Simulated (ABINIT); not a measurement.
## SnS2 (Berndtite-2T): G0W0 with and without spin-orbit coupling

Wanted: the effect of spin-orbit coupling on the quasiparticle gap of SnS2 (Berndtite-2T).

Main program and level: ABINIT 10.8.3; PBE and many-body steps on it, plane waves.

Most raw output is cut from this account.

The database entry behind the starting cell differs from later determinations by our own check (c about 0.5 % short), so it need not match the best structure at ambient conditions.

## 1. Set-up

Symmetry: P-3m1, No. 164, trigonal system. The conventional cell has a = 3.639 Å, b = 3.639 Å, c = 5.868 Å, α = 90.00°, β = 90.00°, γ = 120.00°. Nearest to Sn lie 6 S at 2.56 Å. Nearest to S lie 3 Sn at 2.56 Å. Farther neighbours and most contacts between anions are not listed.

The cell and positions come from the Crystallography Open Database and are kept as given unless a step says otherwise.

## 2. Empty states on the mesh, 3×3×2 mesh, 83 bands

This step: ABINIT 10.8.3; DFT, PBE, plane waves, norm-conserving pseudopotentials.

The sums over transitions need many empty states on a uniform mesh; this step solves for them.

The input, run.abi:

```
acell 3*1.0 Angstrom
rprim 
  3.639000000016 -0.000000000004 0.000000000000
  -1.819500000005 3.151466444388 0.000000000000
  0.000000000000 0.000000000000 5.868000000000
ntypat 2
znucl 50 16
natom 3
typat 1 2 2
xred 
  0.000000000000 0.000000000000 0.000000000000
  0.333333333333 0.666666666667 0.250000000000
  0.666666666667 0.333333333333 0.750000000000
pp_dirpath "pseudos"
pseudos "Sn.upf, S.upf"
ecut 38
ngkpt 3 3 2
nshiftk 1
shiftk 0 0 0
kptopt 1
chksymbreak 0
iscf -2
irdden 1
istwfk *1
nband 83
nbdbuf 6
tolwfr 1e-09
nstep 60
prtvol 0
indata_prefix "in"
outdata_prefix "out"
tmpdata_prefix "tmp"
```

The run is started by

```bash
$ OMP_NUM_THREADS=1 mpirun -n 4 abinit run.abi > log
```

The job ended after 22 s (4 MPI ranks of Arm Neoverse V1, shared host; peak memory 0.31 GiB).

This step gave:

```
gap                                                           : 1.903 eV
k of the valence top                                          : 0, 0, 0
k of the conduction bottom                                    : 0.3333, 0, 0.5
least direct gap                                              : 1.967 eV
k points computed                                             : 6
lowest point of the top converged band, above the valence top : 46.00 eV
```

On this mesh the gap is 1.903 eV.

The density comes from a self-consistent run that is not shown.

## 3. Screening, 3×3×2 mesh, 77 bands, screening to 119.7 eV

The RPA dielectric matrix is built and inverted for each q.

This step: RPA screening on PBE, plane waves, norm-conserving pseudopotentials.

run.abi: that of step 2 with these lines changed.

```diff
@@ -21,10 +21,11 @@
 chksymbreak 0
-iscf -2
-irdden 1
 istwfk *1
-nband 83
-nbdbuf 6
-tolwfr 1e-09
-nstep 60
-prtvol 0
+occopt 1
+irdwfk 1
+optdriver 3
+nband 77
+ecuteps 4.4
+inclvkb 0
+awtr 1
+symchi 1
 indata_prefix "in"
```

Run time: 10 s. Hardware: 4 MPI ranks; peak memory 0.63 GiB.

This step gave:

| Item | Value |
| --- | --- |
| ε∞ with local fields, on this mesh, along the program's q direction | 12.25 |
| the same without local fields | 14.42 |
| plasma frequency | 26.39 eV |
| plane waves in the screening matrix | 197 |

Local fields lower ε∞ by 15 %. On a Γ-centred mesh this coarse the value itself is usually too large, while a short band sum pulls it down.

## 4. Scalar-relativistic

The self-energy is evaluated for the states that the input lists, and the levels follow from it, in one-shot runs by the linearised quasiparticle equation.

This step: G0W0 on PBE, plane waves, norm-conserving pseudopotentials.

run.abi: that of step 3 with these lines changed.

```diff
@@ -24,8 +24,17 @@
 irdwfk 1
-optdriver 3
+optdriver 4
 nband 77
+gwcalctyp 0
+ecutsigx 38
+symsigma 1
+nkptgw 2
+kptgw 
+  0.0000000000 0.0000000000 0.0000000000
+  0.3333333333 0.0000000000 0.5000000000
+bdgw 
+  15 19
+  16 19
 ecuteps 4.4
-inclvkb 0
-awtr 1
-symchi 1
+irdscr 1
+ppmodel 1
 indata_prefix "in"
```

The job ended after 6.4 s (4 MPI ranks; peak memory 0.59 GiB; 25 s of CPU time).

Numbers from this step:

| Item | Value |
| --- | --- |
| G0W0 gap on the points computed | 2.792 eV |
| starting gap on the mesh | 1.903 eV |
| k of the valence top | 0, 0, 0 |
| k of the conduction bottom | 0.3333, 0, 0.5 |
| Z at the valence top | 0.776 |
| Z at the conduction bottom | 0.801 |
| least direct G0W0 gap on the computed points | 2.88 eV |

The gap on the mesh goes from 1.90 eV to 2.79 eV, a correction of +0.89 eV.

## 5. Empty states on the mesh, 3×3×2 mesh, 168 bands

This step: DFT, PBE with spin-orbit coupling, plane waves, norm-conserving pseudopotentials.

run.abi: that of step 4 with these lines changed.

```diff
@@ -16,2 +16,3 @@
 ecut 38
+nspinor 2
 ngkpt 3 3 2
@@ -21,20 +22,10 @@
 chksymbreak 0
+iscf -2
+irdden 1
 istwfk *1
-occopt 1
-irdwfk 1
-optdriver 4
-nband 77
-gwcalctyp 0
-ecutsigx 38
-symsigma 1
-nkptgw 2
-kptgw 
-  0.0000000000 0.0000000000 0.0000000000
-  0.3333333333 0.0000000000 0.5000000000
-bdgw 
-  15 19
-  16 19
-ecuteps 4.4
-irdscr 1
-ppmodel 1
+nband 168
+nbdbuf 14
+tolwfr 1e-09
+nstep 60
+prtvol 0
 indata_prefix "in"
```

Elapsed: 2.5 min, on 4 MPI ranks; peak memory 0.5 GiB.

Numbers from this step:

```yaml
gap: 1.900 eV
k_of_the_valence_top: 0, 0, 0
k_of_the_conduction_bottom: 0.3333, 0, 0.5
least_direct_gap: 1.966 eV
k_points_computed: 6
lowest_point_of_the_top_converged_band_above_the_valence_top: 45.99 eV
```

On this mesh the gap is 1.900 eV.

The density comes from a self-consistent run that is not shown, made with spin-orbit coupling and fully relativistic files.

## 6. Screening, 3×3×2 mesh, 154 bands, screening to 119.7 eV

This step: RPA screening on PBE with spin-orbit coupling, plane waves, norm-conserving pseudopotentials.

run.abi: that of step 5 with these lines changed.

```diff
@@ -22,10 +22,11 @@
 chksymbreak 0
-iscf -2
-irdden 1
 istwfk *1
-nband 168
-nbdbuf 14
-tolwfr 1e-09
-nstep 60
-prtvol 0
+occopt 1
+irdwfk 1
+optdriver 3
+nband 154
+ecuteps 4.4
+inclvkb 0
+awtr 1
+symchi 1
 indata_prefix "in"
```

The job ended after 80 s (4 MPI ranks; peak memory 1.7 GiB; 5.3 min of CPU time).

Numbers from this step:

* ε∞ with local fields, on this mesh, along the program's q direction: 12.27
* the same without local fields: 14.44
* plasma frequency: 26.39 eV
* plane waves in the screening matrix: 197

## 7. With spin-orbit coupling

This step: G0W0 on PBE with spin-orbit coupling, plane waves, norm-conserving pseudopotentials.

run.abi: that of step 6 with these lines changed.

```diff
@@ -25,8 +25,17 @@
 irdwfk 1
-optdriver 3
+optdriver 4
 nband 154
+gwcalctyp 0
+ecutsigx 38
+symsigma 0
+nkptgw 2
+kptgw 
+  0.0000000000 0.0000000000 0.0000000000
+  0.3333333333 0.0000000000 0.5000000000
+bdgw 
+  31 38
+  31 38
 ecuteps 4.4
-inclvkb 0
-awtr 1
-symchi 1
+irdscr 1
+ppmodel 1
 indata_prefix "in"
```

The job ended after 60 s (4 MPI ranks; peak memory 1.3 GiB; 4 min of CPU time).

This step gave:

| Item | Value |
| --- | --- |
| G0W0 gap on the points computed | 2.789 eV |
| starting gap on the mesh | 1.900 eV |
| k of the valence top | 0, 0, 0 |
| k of the conduction bottom | 0.3333, 0, 0.5 |
| Z at the valence top | 0.776 |
| Z at the conduction bottom | 0.801 |
| least direct G0W0 gap on the computed points | 2.879 eV |

Against G0W0 in ABINIT (3×3×2 mesh, 77 bands, screening to 119.7 eV, Godby-Needs plasmon pole), the gap moves by −0.003 eV.

## 8. The runs together

Times are wall times on 4 MPI ranks of Arm Neoverse V1, shared host, good to a factor of about two. A run's time includes the screening step that it read.

```tsv
run	mesh	bands	screening cutoff (eV)	DFT gap (eV)	gap on the mesh (eV)	direct (eV)	ε∞ used	time
scalar-relativistic	3×3×2	77	119.7	1.903	2.792	2.880	12.25	17 s
with spin-orbit coupling	3×3×2	154	119.7	1.900	2.789	2.879	12.27	2.3 min
```

## 9. Outcome

| Property | Result |
| --- | --- |
| scalar-relativistic | 2.792 eV |
| with spin-orbit coupling | 2.789 eV |
| known limits | not at the basis limit; screening head approximate; no spin-orbit coupling in some runs; coarse k mesh |

**Reading.** With spin-orbit coupling: −0.003 eV against scalar-relativistic. Bands and cutoff are finite, so the gap is not at the basis limit. The miss can reach some tenths of an eV and take either sign; the mesh is an error of its own. In the G0W0 runs levels were corrected at 2 k points alone, so a gap called «on the mesh» is the least over those, and an edge elsewhere would be missed. The 3×3×2 mesh is coarse for this cell, which bears on the long-range parts of exchange and screening. The long-wavelength limit of the screening leaves out the non-local commutator, which shifts ε∞.

[Paths, hosts, dates, memory and timing lines, banners, echoed tables and standing remarks are left out of the program output.]

[Logs are printed without paths, hosts, clocks, repeated set-up lines and the standing remarks that a program may print on its own settings, such as how far it seeks lower states.]

[Runs of the session that timed out or met a known fault of the program may be left out.]

[Hosts, paths, dates, database ids (printed as entryN), source tags and the programs' standing remarks are cut or masked in the printed files.]

[G0W0 gaps are taken among the corrected bands and points alone; a level outside them can change the order at an edge.]

[Where the unnamed code stands beside ABINIT at settings called matched, ABINIT's density can come from a denser mesh and the files from another edition; pairs whose starting gaps differed by over 0.03 eV were left out, so agreement reads better than it is.]
